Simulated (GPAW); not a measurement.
Two runs on WS2 (Tungstenite).

The database entry behind the starting cell differs from later determinations by our own check (an axis about 1.4 % long against later determinations), so it need not match the best structure at ambient conditions.

```cif
data_structure
_symmetry_space_group_name_H-M 'P 1'
_symmetry_Int_Tables_number 1
_cell_length_a 3.1800
_cell_length_b 3.1800
_cell_length_c 12.5000
_cell_angle_alpha 90.000
_cell_angle_beta 90.000
_cell_angle_gamma 120.000
_cell_volume 109.47
loop_
_atom_site_label
_atom_site_type_symbol
_atom_site_fract_x
_atom_site_fract_y
_atom_site_fract_z
_atom_site_occupancy
W1 W 0.33333 0.66667 0.25000 1
W2 W 0.66667 0.33333 0.75000 1
S3 S 0.33333 0.66667 0.62500 1
S4 S 0.66667 0.33333 0.12500 1
S5 S 0.33333 0.66667 0.87500 1
S6 S 0.66667 0.33333 0.37500 1
```

The cell and positions come from the Crystallography Open Database and are kept as given unless a step says otherwise. Spin-orbit coupling is left out unless a run names it.

The first (GPAW, one-shot HSE06 on LDA, PAW, 6×6×2 mesh, static) moved the gap on the mesh from 0.97 eV to 1.49 eV.

Q: What gap does the second give (GPAW, one-shot PBE0 on LDA, PAW, 6×6×2 mesh, static)?

2.15 eV, that is +0.66 eV from the first. A hybrid holds a fixed share of exchange, and no screening is computed.

The 6×6×2 mesh is coarse for this cell, which bears on the long-range parts of exchange and screening.

Measured cost of this study's runs, whether or not they are used above (GPAW, WS2, 6 atoms, cutoff 450 eV), all on 4 MPI ranks of Intel Xeon Platinum 8375C at 2.90GHz (Ice Lake), shared host:

| run | level | k-mesh | wall time |
| --- | --- | --- | --- |
| SCF | LDA | 9×9×2 | 11 s |
| hybrid levels | HSE06 on LDA | 6×6×2 | 8.2 s |
| hybrid levels | PBE0 on LDA | 6×6×2 | 13 s |

Each time is that of one step. Some steps read the files of earlier runs, which need not all be listed here.

[Paths, hosts, dates, memory and timing lines, banners, echoed tables and standing remarks are left out of the program output.]

[Logs are printed without paths, hosts, clocks, repeated set-up lines and the standing remarks that a program may print on its own settings, such as how far it seeks lower states.]

[Runs of the session that timed out or met a known fault of the program may be left out.]

[Hosts, paths, dates, database ids (printed as entryN), source tags and the programs' standing remarks are cut or masked in the printed files.]
